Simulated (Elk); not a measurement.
## FeP: which magnetic order is lowest

Does FeP prefer parallel or opposed moments, or none?

Program: Elk 11.2.3 (patched build). Level of theory: PBE; all-electron APW+lo, Dirac cores, scalar-relativistic bands. Results are calculated unless marked as measured.

The experiments to compare with:

“Anisotropic hyperfine interactions in FeP studied by 57Fe Mossbauer spectroscopy and 31P NMR” (2015, arxiv:1509.06953) quotes from earlier work for FeP, MnP-type orthorhombic, helimagnetic (earlier literature work): moment (Fe1 moment in the two-site helical model) 0.37 μB [literature value from one of two magnetic models that the neutron data could not …].

### 1. The structure

It takes space group Pnma (No. 62, orthorhombic). Conventional cell: a = 5.187 Å, b = 3.093 Å, c = 5.793 Å, α = 90.00°, β = 90.00°, γ = 90.00°. Nearest to Fe lie 6 P at 2.26 to 2.35 Å. Nearest to P lie 6 Fe at 2.26 to 2.35 Å. Farther neighbours are not listed.

### 2. Start 1: ferro ++++

Parallel moments need no larger cell; this start tests for a ferromagnetic state only.

Moments are seeded by fields in the spheres (the last three columns under atoms), set against the wanted direction and reduced each loop.

elk.in

```
tasks
  0
  33
  73

xctype
  20

rgkmax
  7.0

nempty
  8

swidth
  0.001837

reducebf
  0.5

epsengy
  1e-05

maxscl
  100

lmaxi
  3

spinpol
  .true.

sppath
  './'

avec
  9.80200940843 0.00000000000 0.00000000000
  0.00000000000 5.84492290347 0.00000000000
  0.00000000000 0.00000000000 10.94718343996

atoms
  2
  'Fe.in'
  4
  0.9950000000 0.7500000000 0.2000000000   0.000000 0.000000 -0.140000
  0.0050000000 0.2500000000 0.8000000000   0.000000 0.000000 -0.140000
  0.5050000000 0.2500000000 0.7000000000   0.000000 0.000000 -0.140000
  0.4950000000 0.7500000000 0.3000000000   0.000000 0.000000 -0.140000
  'P.in'
  4
  0.8100000000 0.7500000000 0.5700000000   0.000000 0.000000 0.000000
  0.1900000000 0.2500000000 0.4300000000   0.000000 0.000000 0.000000
  0.6900000000 0.2500000000 0.0700000000   0.000000 0.000000 0.000000
  0.3100000000 0.7500000000 0.9300000000   0.000000 0.000000 0.000000

ngridk
  6 10 6

plot3d
  0 0 0
  1 0 0
  0 1 0
  0 0 1
  26 16 29
```

Run with:

```console
$ OMP_NUM_THREADS=4 elk
```

Numbers of over 12 decimals in the logs are rounded to 6 here.

Log:

```text
Warning(init1): few empty states an atom for a second variation :    8.000000000
 they are its basis, with spin, DFT+U, afieldc (12 by default), in Hartree-Fock and RDMFT; 30 and more for pressures
Warning(gndstate): core states of species 2 leak from the muffin-tin :   0.8900458887E-03

--- INFO.OUT ---
┌─────────────────────────┐
│ Elk code version 11.2.3 │
└─────────────────────────┘

All units are atomic (Hartree, Bohr, etc.)

┌─────────────────────────────────────────────────┐
│ Ground-state run starting from atomic densities │
└─────────────────────────────────────────────────┘

Lattice vectors :
   9.802009408       0.000000000       0.000000000
   0.000000000       5.844922903       0.000000000
   0.000000000       0.000000000       10.94718344

Reciprocal lattice vectors :
  0.6410099241       0.000000000       0.000000000
   0.000000000       1.074981725       0.000000000
   0.000000000       0.000000000      0.5739545100

Unit cell volume      :    627.1859164
Brillouin zone volume :   0.3954971037

Muffin-tin inner radius fraction :   0.1000000000E-01

Nuclei treated as point charges

Species : 1 (Fe)
 parameters loaded from : Fe.in
 name : iron
 nuclear charge    :   -26.00000000
 electronic charge :    26.00000000
 atomic mass :    101799.2075
 muffin-tin radius :    2.203996829
 number of radial points in muffin-tin :    993
 inner part over the whole radius :   0.9990664611E-02
 number on inner part of muffin-tin    :    699
 approximate nuclear radius :   0.7160107270E-04
 number of mesh points to nuclear radius :    333
 atomic positions (lattice), magnetic fields (Cartesian) :
  1 :   0.49500000  0.25000000  0.20000000    0.00000000  0.00000000 -0.14000000
  2 :  -0.49500000 -0.25000000 -0.20000000    0.00000000  0.00000000 -0.14000000
  3 :   0.00500000 -0.25000000 -0.30000000    0.00000000  0.00000000 -0.14000000
  4 :  -0.00500000  0.25000000  0.30000000    0.00000000  0.00000000 -0.14000000

Species : 2 (P)
 parameters loaded from : P.in
 name : phosphorus
 nuclear charge    :   -15.00000000
 electronic charge :    15.00000000
 atomic mass :    56461.71230
 muffin-tin radius :    2.020330426
 number of radial points in muffin-tin :    793
 inner part over the whole radius :   0.9862063047E-02
 number on inner part of muffin-tin    :    552
 approximate nuclear radius :   0.6081821256E-04
 number of mesh points to nuclear radius :    250
 atomic positions (lattice), magnetic fields (Cartesian) :
  1 :   0.31000000  0.25000000 -0.43000000    0.00000000  0.00000000  0.00000000
  2 :  -0.31000000 -0.25000000  0.43000000    0.00000000  0.00000000  0.00000000
  3 :   0.19000000 -0.25000000  0.07000000    0.00000000  0.00000000  0.00000000
  4 :  -0.19000000  0.25000000 -0.07000000    0.00000000  0.00000000  0.00000000

Total number of atoms per unit cell :    8
Total muffin-tin volume :    317.5537423
 ratio of muffin-tin to unit cell volume :   0.5063151675

Spin treatment :
 spin-polarised
 global magnetic field (Cartesian) :    0.000000000       0.000000000       0.000000000
 collinear magnetisation in z-direction

Number of Bravais lattice symmetries :    8
Number of crystal symmetries         :    8
Crystal has inversion symmetry
Real symmetric eigensolver will be used

k-point grid :      6    10     6
k-point offset :    0.000000000       0.000000000       0.000000000
k-point set is reduced with full crystal symmetry group
Total number of k-points :       96

Muffin-tin radius times maximum |G+k| :    7.000000000
 using average radius
Maximum |G+k| for APW functions       :    3.314137176
Maximum (1/2)|G+k|²                   :    5.491752612
Maximum |G| for potential and density :    12.00000000
Constant for pseudocharge density :    7
 order of it for each species :   14  14
 order of it for pair densities of each species (exact exchange by exxq0 0: 14) :   11   8
Radial integration step length :    1

G-vector grid sizes :     40    24    42
Number of G-vectors :    18319

Maximum angular momentum used for
 APW functions            :    8
 outer part of muffin-tin :    6
 inner part of muffin-tin :    3

Total nuclear charge    :   -164.0000000
Total core charge       :    80.00000000
Total valence charge    :    84.00000000
Total excess charge     :    0.000000000
Total electronic charge :    164.0000000

Effective Wigner radius, rₛ :   0.9701106673

Number of empty states         :     64
Total number of valence states :    214
Total number of core states    :     80

Third-order local-orbitals added for an l without core states : T
Total number of local-orbitals :    112

Exchange-correlation functional :     20     0     0
 Perdew-Burke-Ernzerhof, Phys. Rev. Lett. 77, 3865 (1996)
 gradient requirement :    1
 generalised gradient approximation (GGA)

Smearing type :    3
 Fermi-Dirac
Smearing width :   0.1837000000E-02
Effective electronic temperature (K) :    580.0787206

Mixing type :    3
 Broyden mixing, J. Phys. A: Math. Gen. 17, L317 (1984)

Kohn-Sham potential initialised from atomic data

┌──────────────────────────────┐
│ Self-consistent loop started │
└──────────────────────────────┘

┌─────────────────┐
│ Loop number : 1 │
└─────────────────┘

Energies :
 Fermi                       :     0.289747
 sum of occupied eigenvalues :     -3703.0245697750
 electron kinetic            :      6532.7653097744
 core electron kinetic       :      5937.2193828465
 Coulomb                     :     -12676.985411909
 Coulomb potential           :     -9803.0325628717
 nuclear-nuclear             :     -1158.7732875430
 electron-nuclear            :     -13270.351504923
 Hartree                     :      1752.1393805577
 Madelung                    :     -7775.4691304729
 xc potential                :     -432.41234031301
 xc effective B-field        :    -0.227243
 external B-field            :      0.000000
 exchange                    :     -309.83818185374
 correlation                 :     -7.363567
 electron entropic           :    -0.23421822718471E-02
 total energy                :     -6461.4241935709
 (external B-field energy excluded from total)

Density of states at Fermi energy :    217.4059548
 (states/Hartree/unit cell)

Estimated indirect band gap :   0.1026526193E-03
 from k-point 25 to k-point 60
Estimated direct band gap   :   0.8918330390E-03
 at k-point 9

Charges :
 core                        :    80.00000000
 valence                     :    84.00000000
 interstitial                :    12.75271668
 muffin-tins (core leakage)
  species : 1 (Fe)
   atom 1                    :    25.02620498     ( -0.2209170695E-06)
   atom 2                    :    25.02620498     ( -0.2209170695E-06)
[...]
exchange                    :     -309.81735994745
 correlation                 :     -7.363394
 electron entropic           :    -0.23396479490112E-02
 total energy                :     -6462.8319851969
 (external B-field energy excluded from total)

Density of states at Fermi energy :    217.0976765
 (states/Hartree/unit cell)

Estimated indirect band gap :   0.1142196117E-03
 from k-point 25 to k-point 60
Estimated direct band gap   :   0.9362741778E-03
 at k-point 9

Charges :
 core                        :    80.00000000
 valence                     :    84.00000000
 interstitial                :    12.76272883
 muffin-tins (core leakage)
  species : 1 (Fe)
   atom 1                    :    25.01916525     ( -0.2209171690E-06)
   atom 2                    :    25.01916525     ( -0.2209171690E-06)
   atom 3                    :    25.01916525     ( -0.2209171690E-06)
   atom 4                    :    25.01916525     ( -0.2209171690E-06)
  species : 2 (P)
   atom 1                    :    12.79015255     (  0.9315024312E-03)
   atom 2                    :    12.79015255     (  0.9315024312E-03)
   atom 3                    :    12.79015255     (  0.9315024312E-03)
   atom 4                    :    12.79015255     (  0.9315024312E-03)
 total in muffin-tins        :    151.2372712
 total calculated charge     :    163.9967086
 total charge                :    164.0000000
 error                       :   0.3291393284E-02

Moments :
 interstitial                :  -0.3824912230
 muffin-tins
  species : 1 (Fe)
   atom 1                    :    1.627863543
   atom 2                    :    1.627863543
   atom 3                    :    1.627863543
   atom 4                    :    1.627863543
  species : 2 (P)
   atom 1                    :  -0.1068865624
   atom 2                    :  -0.1068865624
   atom 3                    :  -0.1068865624
   atom 4                    :  -0.1068865624
 total in muffin-tins        :    6.083907921
 total moment                :    5.701416698

RMS change in Kohn-Sham potential (target) :    4.815328010     (  0.1000000000E-05)
Absolute change in total energy (target)   :    1.407791626     (  0.1000000000E-04)

[... loops 3 to 18 left out ...]

┌──────────────────┐
│ Loop number : 19 │
└──────────────────┘

Energies :
 Fermi                       :     0.407585
 sum of occupied eigenvalues :     -3684.2381486114
 electron kinetic            :      6533.3705107011
 core electron kinetic       :      5937.2749815411
 Coulomb                     :     -12676.215692244
 Coulomb potential           :     -9806.7381617243
 nuclear-nuclear             :     -1158.7732875430
 electron-nuclear            :     -13264.977051622
 Hartree                     :      1747.5346469205
 Madelung                    :     -7772.8466113821
 xc potential                :     -410.83986968810
 xc effective B-field        :    -0.30628056966845E-01
 external B-field            :      0.000000
 exchange                    :     -309.55696229166
 correlation                 :     -7.367425
 electron entropic           :    -0.11397208295170E-02
 total energy                :     -6459.7707087253
 (external B-field energy excluded from total)

Density of states at Fermi energy :    100.2784152
 (states/Hartree/unit cell)

Estimated indirect band gap :   0.1665446138E-03
 from k-point 2 to k-point 1
Estimated direct band gap   :   0.5056589023E-03
 at k-point 9

Charges :
 core                        :    80.00000000
 valence                     :    84.00000000
 interstitial                :    12.81269510
 muffin-tins (core leakage)
  species : 1 (Fe)
   atom 1                    :    24.90069035     ( -0.2209173111E-06)
   atom 2                    :    24.90069035     ( -0.2209173111E-06)
   atom 3                    :    24.90069035     ( -0.2209173111E-06)
   atom 4                    :    24.90069035     ( -0.2209173111E-06)
  species : 2 (P)
   atom 1                    :    12.89613587     (  0.8900458845E-03)
   atom 2                    :    12.89613587     (  0.8900458845E-03)
   atom 3                    :    12.89613587     (  0.8900458845E-03)
   atom 4                    :    12.89613587     (  0.8900458845E-03)
 total in muffin-tins        :    151.1873049
 total calculated charge     :    163.9967684
 total charge                :    164.0000000
 error                       :   0.3231608729E-02

Moments :
 interstitial                :  -0.5059492054E-01
 muffin-tins
  species : 1 (Fe)
   atom 1                    :   0.4603368230
   atom 2                    :   0.4603368230
   atom 3                    :   0.4603368230
   atom 4                    :   0.4603368230
  species : 2 (P)
   atom 1                    :  -0.2197190147E-01
   atom 2                    :  -0.2197190147E-01
   atom 3                    :  -0.2197190147E-01
   atom 4                    :  -0.2197190147E-01
 total in muffin-tins        :    1.753459686
 total moment                :    1.702864765

RMS change in Kohn-Sham potential (target) :   0.6571602339E-07 (  0.1000000000E-05)
Absolute change in total energy (target)   :   0.3425466275E-06 (  0.1000000000E-04)

Convergence targets achieved

┌──────────────────┐
│ Loop number : 20 │
└──────────────────┘

Energies :
 Fermi                       :     0.407585
 sum of occupied eigenvalues :     -3684.2381495518
 electron kinetic            :      6533.3705121985
 core electron kinetic       :      5937.2749798387
 Coulomb                     :     -12676.215695050
 Coulomb potential           :     -9806.7381591876
 nuclear-nuclear             :     -1158.7732875430
 electron-nuclear            :     -13264.977059809
 Hartree                     :      1747.5346523021
 Madelung                    :     -7772.8466154563
 xc potential                :     -410.83987465687
 xc effective B-field        :    -0.30627967188479E-01
 external B-field            :      0.000000
 exchange                    :     -309.55696251962
 correlation                 :     -7.367425
 electron entropic           :    -0.11397274162325E-02
 total energy                :     -6459.7707102734
 (external B-field energy excluded from total)

Density of states at Fermi energy :    100.2790025
 (states/Hartree/unit cell)

Estimated indirect band gap :   0.1665474112E-03
 from k-point 2 to k-point 1
Estimated direct band gap   :   0.5056296043E-03
 at k-point 9

Charges :
 core                        :    80.00000000
 valence                     :    84.00000000
 interstitial                :    12.81269495
 muffin-tins (core leakage)
  species : 1 (Fe)
   atom 1                    :    24.90069043     ( -0.2209172010E-06)
   atom 2                    :    24.90069043     ( -0.2209172010E-06)
   atom 3                    :    24.90069043     ( -0.2209172010E-06)
   atom 4                    :    24.90069043     ( -0.2209172010E-06)
  species : 2 (P)
   atom 1                    :    12.89613584     (  0.8900458887E-03)
   atom 2                    :    12.89613584     (  0.8900458887E-03)
   atom 3                    :    12.89613584     (  0.8900458887E-03)
   atom 4                    :    12.89613584     (  0.8900458887E-03)
 total in muffin-tins        :    151.1873051
 total calculated charge     :    163.9967684
 total charge                :    164.0000000
 error                       :   0.3231608711E-02

Moments :
 interstitial                :  -0.5059561867E-01
 muffin-tins
  species : 1 (Fe)
   atom 1                    :   0.4603368602
   atom 2                    :   0.4603368602
   atom 3                    :   0.4603368602
   atom 4                    :   0.4603368602
  species : 2 (P)
   atom 1                    :  -0.2197204565E-01
   atom 2                    :  -0.2197204565E-01
   atom 3                    :  -0.2197204565E-01
   atom 4                    :  -0.2197204565E-01
 total in muffin-tins        :    1.753459258
 total moment                :    1.702863640

┌──────────────────────────────┐
│ Self-consistent loop stopped │
└──────────────────────────────┘

Warning : core states of species 2 leak from the muffin-tin :   0.8900458887E-03

Wrote STATE.OUT
```

Wall time 20 min (4 threads of Arm Neoverse V1, shared host); peak memory 0.61 GiB; 78 min of CPU time.

Spin moment in the muffin-tin sphere by atom:

| atom | spin moment in the muffin-tin sphere (μB) |
| --- | --- |
| Fe1 | 0.460 |
| Fe2 | 0.460 |
| Fe3 | 0.460 |
| Fe4 | 0.460 |
| P5 | -0.022 |
| P6 | -0.022 |
| P7 | -0.022 |
| P8 | -0.022 |

Read from the output:

| Quantity | Value |
| --- | --- |
| density of states at the Fermi level | 3.685 states/eV/cell |
| moment between the spheres | -0.05060 μB |
| magnetization | 1.703 μB |
| final state | ferromagnetic |

After 20 cycles the largest moment stands at 0.460 μB.

[end of part 1 of 2]

[Logs and program files are shortened in this print: banners, set-up blocks, solver, clock and traceback lines can be left out without a mark of their own.]

[Logs are printed without paths, hosts, clocks, repeated set-up lines and the standing remarks that a program may print on its own settings, such as how far it seeks lower states.]

[Hosts, paths, dates, database ids (printed as entryN), source tags and the programs' standing remarks are cut or masked in the printed files.]

[Where a cell is said to come from a database of computed structures, the database is the Materials Project.]
